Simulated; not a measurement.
## V_F-V_Mg in MgF2 (P4_2/mnm): charge-transition levels and formation energies

Aim: at which Fermi levels does V_F-V_Mg in MgF2 (P4_2/mnm) change its charge? The model is a cell of 72 host atoms with 1 F and 1 Mg taken out.

Program: an electronic-structure code. Level of theory: place-levels on PBEsol runs: charge-transition levels and formation energies with image-charge correction and potential alignment at the atomic sites; PAW set soft_1. Results are calculated unless marked as measured.

## Step 1: Starting point

The cell holds 70 atoms: 23 Mg and 47 F. Cell: a = 9.279 Å, b = 9.279 Å, c = 9.191 Å, α = 90.0°, β = 90.0°, γ = 90.0°. It derives from MgF2 (space group P4_2/mnm). Nearest the centre at fractional (0.326, 0.674, 0.500): F31 at 2.24 Å, F26 at 2.24 Å, F27 at 2.24 Å, F33 at 2.24 Å, Mg60 at 2.75 Å, Mg66 at 2.75 Å, F28 at 2.99 Å, F32 at 3.22 Å.

Coordinates:

```xyz
70
Lattice="9.2787 0.0000 0.0000 0.0000 9.2787 0.0000 0.0000 0.0000 9.1909" Properties=species:S:1:pos:R:3 pbc="T T T"
Mg    2.3197    2.3197    1.5318
Mg    0.0000    0.0000    0.0000
F     3.2315    3.2315    0.0000
F     3.7276    0.9118    1.5318
F     1.4079    1.4079    0.0000
F     0.9118    3.7276    1.5318
Mg    2.3197    2.3197    4.5955
Mg    0.0000    0.0000    3.0636
F     3.2315    3.2315    3.0636
F     3.7276    0.9118    4.5955
F     1.4079    1.4079    3.0636
F     0.9118    3.7276    4.5955
Mg    2.3197    2.3197    7.6591
Mg    0.0000    0.0000    6.1273
F     3.2315    3.2315    6.1273
F     3.7276    0.9118    7.6591
F     1.4079    1.4079    6.1273
F     0.9118    3.7276    7.6591
Mg    2.3197    6.9591    1.5318
Mg    0.0000    4.6394    0.0000
F     3.2315    7.8709    0.0000
F     3.7276    5.5512    1.5318
F     1.4079    6.0472    0.0000
F     0.9118    8.3669    1.5318
Mg    0.0000    4.6394    3.0636
F     3.2315    7.8709    3.0636
F     1.4079    6.0472    3.0636
F     0.9118    8.3669    4.5955
Mg    2.3197    6.9591    7.6591
Mg    0.0000    4.6394    6.1273
F     3.2315    7.8709    6.1273
F     3.7276    5.5512    7.6591
F     1.4079    6.0472    6.1273
F     0.9118    8.3669    7.6591
Mg    6.9591    2.3197    1.5318
Mg    4.6394    0.0000    0.0000
F     7.8709    3.2315    0.0000
F     8.3669    0.9118    1.5318
F     6.0472    1.4079    0.0000
F     5.5512    3.7276    1.5318
Mg    6.9591    2.3197    4.5955
Mg    4.6394    0.0000    3.0636
F     7.8709    3.2315    3.0636
F     8.3669    0.9118    4.5955
F     6.0472    1.4079    3.0636
F     5.5512    3.7276    4.5955
Mg    6.9591    2.3197    7.6591
Mg    4.6394    0.0000    6.1273
F     7.8709    3.2315    6.1273
F     8.3669    0.9118    7.6591
F     6.0472    1.4079    6.1273
F     5.5512    3.7276    7.6591
Mg    6.9591    6.9591    1.5318
Mg    4.6394    4.6394    0.0000
F     7.8709    7.8709    0.0000
F     8.3669    5.5512    1.5318
F     6.0472    6.0472    0.0000
F     5.5512    8.3669    1.5318
Mg    6.9591    6.9591    4.5955
Mg    4.6394    4.6394    3.0636
F     7.8709    7.8709    3.0636
F     8.3669    5.5512    4.5955
F     6.0472    6.0472    3.0636
F     5.5512    8.3669    4.5955
Mg    6.9591    6.9591    7.6591
Mg    4.6394    4.6394    6.1273
F     7.8709    7.8709    6.1273
F     8.3669    5.5512    7.6591
F     6.0472    6.0472    6.1273
F     5.5512    8.3669    7.6591
```

Screening for the image-charge correction: ε∞ = (2.03, 2.03, 2.06), ε0 = (5.73, 5.73, 4.84), from a response run on this crystal (DFPT, PBEsol) at that run's own cell.

The cell's shortest repeat is 9.2 Å.

## Step 2: What was run first

Levels follow from differences of total energies between charge states, each relaxed by itself.

Random displacements of about 0.05 Å break the site symmetry at the start, so that the relaxation can reach a distorted minimum if there is one. Forces are taken at one point at (¼, ¼, ¼). The cell holds 2 electrons more than the neutral one, with a uniform background that keeps it neutral on the whole. The electron count is odd, so at least one spin is unpaired; this run locks the moment at 1 μB.

The sampling was tested on the host first: at the k-points planned (1x1x1 shifted 0.25 0.25 0.25) its energy lies 0.000 eV an atom from the dense-mesh value, under the bound of 0.02 eV set for this test; that bounds the host's error, not the defect's.

One state's input; the others differ in charge, spin, start and seed, and in occupations where the table says so.

Contents of qm2_M1.relax/input.yaml:

```yaml
crystal:
  lattice:
    - [4.63936861, 0.0, 0.0]
    - [0.0, 4.63936861, 0.0]
    - [0.0, 0.0, 3.06364118]
  atoms:
    - { symbol: Mg, position: [0.5, 0.5, 0.5] }
    - { symbol: Mg, position: [0.0, 0.0, 0.0] }
    - { symbol: F, position: [0.69653738, 0.69653738, 0.0] }
    - { symbol: F, position: [0.80346262, 0.19653738, 0.5] }
    - { symbol: F, position: [0.30346262, 0.30346262, 0.0] }
    - { symbol: F, position: [0.19653738, 0.80346262, 0.5] }
  supercell: [2, 2, 3]
  defects: [{ vacancy: 27 }, { vacancy: 24 }]
total_charge: -2
basis:
  ecutwfc: 420
  xc_grid: 2
hamiltonian:
  xc: pbesol
  pseudopotentials: { kind: paw, paw: { folder: soft_1 }, xc_functional: pbe }
kpoints:
  mp_grid: { grid: [1, 1, 1], shift: [0.25, 0.25, 0.25] }
magnetization:
  spin_polarized: true
  initial_magnetization: 1
  spin_locking: { lock_magnetization: hard }
scf:
  occupations: { method: fixed }
  max_iter: 100
output:
  forces: true
  charged_corrections:
    epsilon: [2.03, 2.03, 2.06]
    static_epsilon: [5.73, 5.73, 4.84]
    defect_position: [0.325866, 0.674134, 0.5]
relax:
  f_tol: 0.02
  max_steps: 80
  random_displacement: { amplitude: 0.05, seed: 3137 }
checkpoint:
  write: "../qm2_M1.relax.run"
  compress: false
  write_wavefunctions: true
  write_every: 100000
```

Run with:

```bash
$ dft run input.yaml --threads 8 --pin off --max-ram 15073MiB --backend cpu --events-out ev --progress --plain --runs-dir out
```

Defect states can disperse in a cell of this size, so the energy is taken again at a 2×2×2 shifted mesh, on the relaxed structure.

The run of this state that the levels use, under PBEsol:

Contents of qm2_M1.point/input.yaml:

```yaml
crystal:
  checkpoint: "../qm2_M1.relax.run"
  host: checkpoint
total_charge: -2
basis:
  ecutwfc: 420
  xc_grid: 2
hamiltonian:
  xc: pbesol
  pseudopotentials: { kind: paw, paw: { folder: soft_1 }, xc_functional: pbe }
kpoints:
  mp_grid: { grid: [2, 2, 2], shift: [0.5, 0.5, 0.5] }
magnetization:
  spin_polarized: true
  initial_magnetization: 1
  spin_locking: { lock_magnetization: hard }
scf:
  occupations: { method: fermi_dirac, width: 0.01 }
  max_iter: 100
output:
  forces: true
  eigenvalues: true
  charged_corrections:
    epsilon: [2.03, 2.03, 2.06]
    static_epsilon: [5.73, 5.73, 4.84]
    defect_position: [0.325866, 0.674134, 0.5]
  eigenstates: { localisation: true }
  populations: true
  efg: {}
checkpoint:
  read: "../qm2_M1.relax.run"
  write: "../qm2_M1.point.run"
  compress: false
  write_wavefunctions: false
  write_every: 100000
```

Relaxations under PBEsol at one point at (¼, ¼, ¼); times on 8 threads of Arm Neoverse V2, shared host:

| charge | moment (μB) | occupations | outcome | steps | largest displacement against the far atoms (Å) | time |
| --- | --- | --- | --- | --- | --- | --- |
| −2 | 1 | fixed | converged | 5 | 0.25 | 63 s |
| −1 | 0 | fixed | converged | 5 | 0.24 | 33 s |
| −1 | 2 | fixed | converged | 6 | 0.21 | 2.4 min |
| 0 | 1 | fixed | converged | 5 | 0.20 | 2 min |
| +1 | 0 | fixed | converged | 5 | 0.19 | 88 s |
| +1 | 2 | fixed | not converged | - | - | 84 s |
| +1 | 2 | fermi-dirac | converged | 5 | 0.20 | 2 min |

Single points under PBEsol at a 2×2×2 shifted mesh; times on 8 threads of Arm Neoverse V2, shared host:

| charge | moment (μB) | occupations | outcome | time |
| --- | --- | --- | --- | --- |
| −2 | 1 | fermi-dirac | converged | 77 s |
| −1 | 0 | fermi-dirac | converged | 39 s |
| −1 | 2 | fermi-dirac | converged | 2.3 min |
| 0 | 1 | fermi-dirac | converged | 2.3 min |
| +1 | 0 | fermi-dirac | converged | 62 s |
| +1 | 2 | fermi-dirac | converged | 2.4 min |

Distances (Å) from the ideal centre to the nearest atoms after relaxation with PBEsol:

| charge | moment (μB) | 1. | 2. | 3. | 4. | 5. | 6. |
| --- | --- | --- | --- | --- | --- | --- | --- |
| −2 | 1 | F 2.43 | F 2.43 | F 2.44 | F 2.45 | Mg 2.66 | Mg 2.66 |
| −1 | 0 | F 2.38 | F 2.38 | F 2.38 | F 2.39 | Mg 2.90 | Mg 2.90 |
| −1 | 2 | F 2.41 | F 2.41 | F 2.42 | F 2.42 | Mg 2.68 | Mg 2.68 |
| 0 | 1 | F 2.36 | F 2.36 | F 2.36 | F 2.36 | Mg 2.92 | Mg 2.92 |
| +1 | 0 | F 2.36 | F 2.36 | F 2.38 | F 2.38 | Mg 2.94 | Mg 2.94 |
| +1 | 2 | F 2.32 | F 2.33 | F 2.34 | F 2.34 | Mg 2.93 | Mg 2.93 |

## Step 3: Placing the levels, PBEsol

A charged cell interacts with its images and the background, and its potential has another zero than the host's. place-levels removes the first by a point-charge model, screened by the static dielectric constant since the ions have relaxed around the charge, and the second by comparing potentials at atoms far from the defect.

The host is a run of the defect-free crystal in the same cutoffs, grids and k-points, so that basis and sampling errors cancel in part in the differences. Its band edges come from a run of the primitive cell that searches the zone for them. The host is run in a cell of 18 atoms on a matching mesh. Chemical potentials are energies per atom of F (F2 molecule) and Mg (hcp), run with the same functional and cutoff.

Contents of levels.point.yaml:

```yaml
host:
  run: host.point.run
  levels_from: { run: edges.point.run }
states: [qm2_M1.point.run, qm1.point.run, qm1_M2.point.run, q0_M1.point.run, qp1.point.run, qp1_M2.point.run]
geometry_from:
  qm2_M1.point.run: qm2_M1.relax.run
  qm1.point.run: qm1.relax.run
  qm1_M2.point.run: qm1_M2.relax.run
  q0_M1.point.run: q0_M1.relax.run
  qp1.point.run: qp1.relax.run
  qp1_M2.point.run: qp1_M2.relax_smeared.run
  host.point.run: host.relax.run
chemical_potentials:
  F:
    energy: -797.650638
    dataset: "<sha256 of the dataset>"
  Mg:
    energy: -1912.054729
    dataset: "<sha256 of the dataset>"
epsilon: [2.03, 2.03, 2.06]
static_epsilon: [5.73, 5.73, 4.84]
vertical:
  - { from: qm2_M1.point.run, to: qm2_M1.point_neutral.run }
  - { from: qm1.point.run, to: qm1.point_neutral.run }
  - { from: qm1_M2.point.run, to: qm1_M2.point_neutral.run }
  - { from: qp1.point.run, to: qp1.point_neutral.run }
  - { from: qp1_M2.point.run, to: qp1_M2.point_neutral.run }
```

Run with:

```bash
$ dft place-levels levels.point.yaml -- --threads 8 --pin off --max-ram 15073MiB
```

Numbers of over 12 decimals in the logs are rounded to 6 here.

The log of the run:

```text
[... repeated set-up lines and file paths are left out, and long positions are rounded to six places ...]
(+1/0) 0.000 eV above the valence edge (-0.066 eV without the band-filling correction), 6.887 eV under the conduction edge
(0/-1) 0.992 eV above the valence edge, 5.895 eV under the conduction edge
(-1/-2) 7.124 eV above the valence edge, in the conduction band
formation energy of charge +1: +13.495 eV with the Fermi level at the valence edge
formation energy of charge 0: +13.495 eV with the Fermi level at the valence edge
formation energy of charge -1: +14.487 eV with the Fermi level at the valence edge
formation energy of charge -2: +21.611 eV with the Fermi level at the valence edge
vertical -2 to 0: no energy, since no alignment is typed
  the change from vertical[0].from (qm2_M1.point.run) to vertical[0].to (qm2_M1.point_neutral.run): by its potential at epsilon [2.03, 2.03, 2.06] it stands at 0.371 0.629 0.501, with an rms radius of about 3.3 Å (1.9 1.9 1.8 Å across the planes of the cell's [...]
vertical -1 to 0: no energy, since no alignment is typed
  the change from vertical[1].from (qm1.point.run) to vertical[1].to (qm1.point_neutral.run): by its potential at epsilon [2.03, 2.03, 2.06] it stands at 0.203 0.798 0.500, with an rms radius of about 3.7 Å (1.8 1.8 2.6 Å across the planes of the cell's [...]
vertical -1 to 0: no energy, since no alignment is typed
  the change from vertical[2].from (qm1_M2.point.run) to vertical[2].to (qm1_M2.point_neutral.run): by its potential at epsilon [2.03, 2.03, 2.06] it stands at 0.452 0.549 0.500, with an rms radius of about 1.8 Å (1.1 1.1 1.0 Å across the planes of the cell's [...]
vertical +1 to 0: no energy, since no alignment is typed
  the change from vertical[3].from (qp1.point.run) to vertical[3].to (qp1.point_neutral.run): by its spins about the atoms it stands at 0.206 0.793 0.501, with an rms radius of about 3.1 Å (1.6 1.6 2.1 Å across the planes of the cell's vectors); [...]
vertical +1 to 0: no energy, since no alignment is typed
  the change from vertical[4].from (qp1_M2.point.run) to vertical[4].to (qp1_M2.point_neutral.run): by its potential at epsilon [2.03, 2.03, 2.06] it stands at 0.202 0.797 0.499, with an rms radius of about 4.8 Å (2.1 2.1 3.7 Å across the planes of the cell's [...]
  edges by pbesol of host.levels_from (edges.point.run), its mesh sampled to repeats of 27.57 Å (the valence edge +0.099 eV and the conduction edge -0.585 eV from those of the host's own run), gap 6.887 eV; the host is sampled to repeats of 26.12 Å
  the defect's cells are sampled to repeats of 26.12 Å, like sampling
  charge +1: -81709.7111 eV with its correction of -0.141 eV, at epsilon [5.73, 5.73, 4.84], aligned at sites: -0.5481 eV, mean over 36 atomic sites at or beyond 4.60 Å from the defect at [0.3259, 0.6741, 0.5000], with +0.001926 for the charge's moments and [...]
[...]
of states[1] (qm1.point.run): it parts from the run at its places by a charge that spreads by about 2.6 Å along one vector (1.6 Å or more is wide), by its potential at epsilon [2.03, 2.03, 2.06], taken for that of held ions (one typed too small widens it), [...]
  of states[0] (qm2_M1.point.run): it parts from the run at its places by a charge that spreads by about 1.9 Å along one vector (1.6 Å or more is wide), by its potential at epsilon [2.03, 2.03, 2.06], taken for that of held ions (one typed too small widens [...]
  of states[4] (qp1.point.run): it parts from the run at its places by a charge that spreads by about 2.1 Å along one vector (1.6 Å or more is wide), by the spins about the atoms, where the cell does not tell a trapped carrier from a band state. [...]
  of states[2] (qm1_M2.point.run): its moments are held at its close (magnetization.spin_locking), by a field of 2.937 eV a Bohr magneton, and its energy and levels are of the state that this holds: a run that lets them go can end lower; [...]
  of vertical[0].from (qm2_M1.point.run): stability_check_not_made; [...]
  vertical[0].to (qm2_M1.point_neutral.run): levels filled in part (TS 0.004 eV): its energy is of no whole electron's
  of vertical[1].from (qm1.point.run): its displacements don't fall off away from the defect: farther atoms stand 0.035 Å off the host's places. [...]
  vertical[1].to (qm1.point_neutral.run): levels filled in part (TS 0.008 eV): its energy is of no whole electron's
  of vertical[1].to (qm1.point_neutral.run): its displacements don't fall off away from the defect: farther atoms stand 0.035 Å off the host's places. [...]
  vertical[2].from (qm1_M2.point.run): levels filled in part (TS 0.006 eV): its energy is of no whole electron's
  of vertical[2].from (qm1_M2.point.run): its moments are held at its close (magnetization.spin_locking), by a field of 2.937 eV a Bohr magneton, and its energy and levels are of the state that this holds: a run that lets them go can end lower; [...]
  vertical[2].to (qm1_M2.point_neutral.run): levels filled in part (TS 0.005 eV): its energy is of no whole electron's
  of vertical[2].to (qm1_M2.point_neutral.run): it set out from the moments of a save, which an earlier run chose (saved_moments_taken)
  vertical[3].from (qp1.point.run): levels filled in part (TS 0.013 eV): its energy is of no whole electron's
  of vertical[3].from (qp1.point.run): its displacements don't fall off away from the defect: farther atoms stand 0.039 Å off the host's places. [...]
  vertical[3].to (qp1.point_neutral.run): levels filled in part (TS 0.006 eV): its energy is of no whole electron's
  of vertical[3].to (qp1.point_neutral.run): its displacements don't fall off away from the defect: farther atoms stand 0.039 Å off the host's places. [...]
  vertical[4].from (qp1_M2.point.run): levels filled in part (TS 0.006 eV): its energy is of no whole electron's
  of vertical[4].from (qp1_M2.point.run): its displacements don't fall off away from the defect: farther atoms stand 0.038 Å off the host's places. [...]
  vertical[4].to (qp1_M2.point_neutral.run): levels filled in part (TS 0.009 eV): its energy is of no whole electron's
  of vertical[4].to (qp1_M2.point_neutral.run): its displacements don't fall off away from the defect: farther atoms stand 0.038 Å off the host's places. [...]
```

Elapsed: 0.68 s, on 8 threads of Arm Neoverse V2, shared host.

Levels between the charges placed, in eV above the valence top:

|  | gap (eV) | (+1/0) | (0/−1) | (−1/−2) |
| --- | --- | --- | --- | --- |
| PBEsol | 6.89 | 0.00 | 0.99 | 7.12 |

Corrections by state:

| charge | moment (μB) | image terms and alignment (eV) | band filling (eV) | ε used | over the lowest of its charge, as the program ranks them, band filling apart (eV) |
| --- | --- | --- | --- | --- | --- |
| +1 | 2.0 | -0.141 | -0.066 | principal values (4.84, 5.73, 5.73) | 0.000 |
| 0 | 1.0 | 0.111 | - | - | 0.000 |
| −1 | 0.0 | 0.978 | - | principal values (4.84, 5.73, 5.73) | 0.000 |
| −2 | 1.0 | 2.162 | - | principal values (4.84, 5.73, 5.73) | 0.000 |
| +1 | 0.0 | -0.191 | - | principal values (4.84, 5.73, 5.73) | 0.099 |
| −1 | 2.0 | 0.765 | - | principal values (4.84, 5.73, 5.73) | 5.710 |

The charged structures listed were also run neutral, and place-levels reads from each pair, by the potential or the spins, how wide the charge is by which they differ; that can be the carrier of either run.

| charge | rms radius (Å) | spread where it is widest against the cell (Å) | wide from (Å) | reading |
| --- | --- | --- | --- | --- |
| +1 | 4.8 | 3.71 | 1.59 | wide |
| −1 | 3.7 | 2.61 | 1.59 | wide |
| −2 | 3.3 | 1.94 | 1.61 | wide |

The neutral runs of these pairs need not share the spin of the lowest neutral state, and very wide values only mean spread over the cell.

From the program's caveats on the states, each cut to its opening words:

- charge +1 (2 μB): it parts from the run at its places by a charge that spreads by about 3.7 Å along one vector (1.6 Å or more is wide), by its potential at epsilon [2.03, 2.03, [...]
- charge +1 (2 μB): a band-filling correction moves a carrier to the host's band edge, which changes its energy by -0.066 eV
- charge +1 (2 μB): its displacements don't fall off away from the defect: farther atoms stand 0.038 Å off the host's places
- charge 0 (1 μB): the far atoms show a dipole or second moment of the defect's charge, for which the correction takes or leaves out 0.111 eV: further moments aren't read, and [...]
- charge 0 (1 μB): its displacements don't fall off away from the defect: farther atoms stand 0.041 Å off the host's places
- charge −1: it parts from the run at its places by a charge that spreads by about 2.6 Å along one vector (1.6 Å or more is wide), by its potential at epsilon [2.03, 2.03, [...]
- charge −1: the far atoms show a dipole or second moment of the defect's charge, for which the correction takes or leaves out 0.216 eV: further moments aren't read, and [...]
- charge −1: its displacements don't fall off away from the defect: farther atoms stand 0.035 Å off the host's places
- charge −2 (1 μB): it parts from the run at its places by a charge that spreads by about 1.9 Å along one vector (1.6 Å or more is wide), by its potential at epsilon [2.03, 2.03, [...]
- charge −2 (1 μB): flagged: stability check not made
- charge +1: it parts from the run at its places by a charge that spreads by about 2.1 Å along one vector (1.6 Å or more is wide), by the spins about the atoms, where the [...]
- charge +1: its displacements don't fall off away from the defect: farther atoms stand 0.039 Å off the host's places
- charge −1 (2 μB): its moments are held at its close (magnetization.spin_locking), by a field of 2.937 eV a Bohr magneton, and its energy and levels are of the state that this [...]

Chemical potentials of the elements' reference phases, run alike. Formation energy by charge state (elemental references; gap 6.89 eV):

| charge | at valence top (eV) | at conduction bottom (eV) | correction included (eV) |
| --- | --- | --- | --- |
| +1 | 13.49 | 20.38 | -0.21 |
| 0 | 13.49 | 13.49 | 0.11 |
| −1 | 14.49 | 7.60 | 0.98 |
| −2 | 21.61 | 7.84 | 2.16 |

```csv
Fermi level (eV),lowest formation energy (eV)
0.00,13.49
0.63,13.49
1.25,13.24
1.88,12.61
2.50,11.98
3.13,11.36
3.76,10.73
4.38,10.10
5.01,9.48
5.64,8.85
6.26,8.23
6.89,7.60
```

## Step 4: Results

```json
{"gap of the host": "6.89 eV (PBEsol)", "level (plus 1/0)": "0.00 eV above the valence top (-0.07 eV above the valence top without the band-filling term)", "level (0/minus 1)": "0.99 eV above the valence top", "level (minus 1/minus 2)": "7.12 eV above the valence top, past the conduction bottom", "lowest of the charges placed, just above the valence top (0.02 eV)": "0", "lowest of the charges placed, just below the conduction bottom (0.02 eV)": "−1", "lowest formation energy at mid-gap of the charges run, elemental references": "11.04 eV"}
```

Of the charges placed (−2, −1, 0 and +1), the lowest changes at 0.99 eV (0/−1) above the valence top, in a gap of 6.89 eV. States placed: +1 at 2 μB and 0 μB; 0 at 1 μB; −1 at 0 μB and 2 μB; −2 at 1 μB. Other spin states or structures, where not listed, weren't placed. The program finds carriers beyond a band edge of the host and adds a band-filling term at charge +1 (-0.07 eV); steps to such a charge show no bound level, and a defect level inside a band would be read the same way. Corrections reach 2.2 eV, so the cell is small for these charges and their levels are rough. Keep in mind: PBEsol makes the gap too small and tends to spread out bound carriers; where a gas molecule sets a chemical potential or the host's formation energy, its binding is uncorrected.

[Logs are printed without paths, hosts, clocks, repeated set-up lines and the standing remarks that a program may print on its own settings, such as how far it seeks lower states.]

[Hosts, paths, dates, database ids (printed as entryN), source tags and the programs' standing remarks are cut or masked in the printed files.]

[Where a table of states has a column of steps, it counts the stored structures, which are thinned; the runs took as many ionic steps or more.]

[A defect's name tells the site on which it was built; relaxed atoms can leave that site.]

[For some hosts the program warned that the k-mesh of the response run may be too coarse for force constants and the static dielectric constant; such warnings are not shown here.]
